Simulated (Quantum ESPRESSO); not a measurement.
Records of electronic-structure calculations. Some values are withheld and marked by numbers in brackets.

### Monolayer T-ZrS2: surface electronic structure

The cell holds 3 atoms: 2 S and 1 Zr. Its edges and angles: a = 3.630 Å, b = 3.630 Å, c = 17.916 Å, α = 90.0°, β = 90.0°, γ = 120.0°. It derives from ZrS2. How the cell was made: sheets cut from a layered crystal; 1 sheet; biaxial strain (%): 0.; then relaxed. Regions: L1, 1 atom (1 S); L2, 1 atom (1 Zr); L3, 1 atom (1 S). Vacuum lies along c.

| Quantity | Value |
| --- | --- |
| method | DFT, PBEsol, plane waves, ultrasoft GBRV pseudopotentials, scalar-relativistic |
| program | Quantum ESPRESSO 7.5 |
| settings of one run | cutoff 544.2 eV, 12×12×1 k-mesh, fd occupations, smearing width 0.02 eV, gbrv-pbesol-1.5, 20 bands, spectral half width 0.08 eV, supercell matrix ([1, 0, 0], [0, 1, 0], [0, 0, 1]), primitive lattice ([3.629999, 0.0, 0.0], [-1.815, 3.14367, 0.0], [0.0, 0.0, 17.915639]) Å, weights of the smooth orbitals' plane-wave coefficients, renormalised |
| notes | The affinity uses the Kohn–Sham gap, which is too small, so the true affinity is lower and the true ionisation potential usually higher. |
| ionisation potential | 6.38 eV |
| electron affinity (Kohn–Sham) | [1] |

Fill in the bracketed values.

[1] electron affinity (Kohn–Sham) (ZrS2): 5.34 eV. The valence top of monolayer T-ZrS2 lies 6.38 eV below the vacuum and the lowest empty level 5.34 eV.

Wall times in the study that this comes from, which may hold more runs than are used here (ZrS2, 3 atoms, cutoff 544.2 eV), on shared hosts:

| program | run | level | k-mesh | hardware | wall time |
| --- | --- | --- | --- | --- | --- |
| Quantum ESPRESSO's pw.x | relaxation of atoms | PBEsol+D3(BJ) | 6×6×1 | 4 MPI ranks of Intel Xeon at 2.60GHz (Ice Lake) | 38 s |
| Quantum ESPRESSO's pw.x | SCF | PBEsol | 12×12×1 | 4 MPI ranks of Intel Xeon at 2.60GHz (Ice Lake) | 23 s |
| Quantum ESPRESSO's pp.x and average.x | post-processing | PBEsol | 12×12×1 | 1 thread of Intel Xeon at 2.60GHz (Ice Lake) | 3.2 s |
| Quantum ESPRESSO's pw.x | bands at fixed density | PBEsol | – | 4 MPI ranks of Intel Xeon at 2.60GHz (Ice Lake) | 22 s |

Each time is that of one step. Some steps read the files of earlier runs, which need not all be listed here.

[Hosts, paths, dates, database ids (printed as entryN), source tags and the programs' standing remarks are cut or masked in the printed files.]

[Maps of the electrostatic potential energy from the unnamed code leave out the sawtooth potential of an applied field or a dipole correction, so their vacuum need not be flat; work functions include it.]
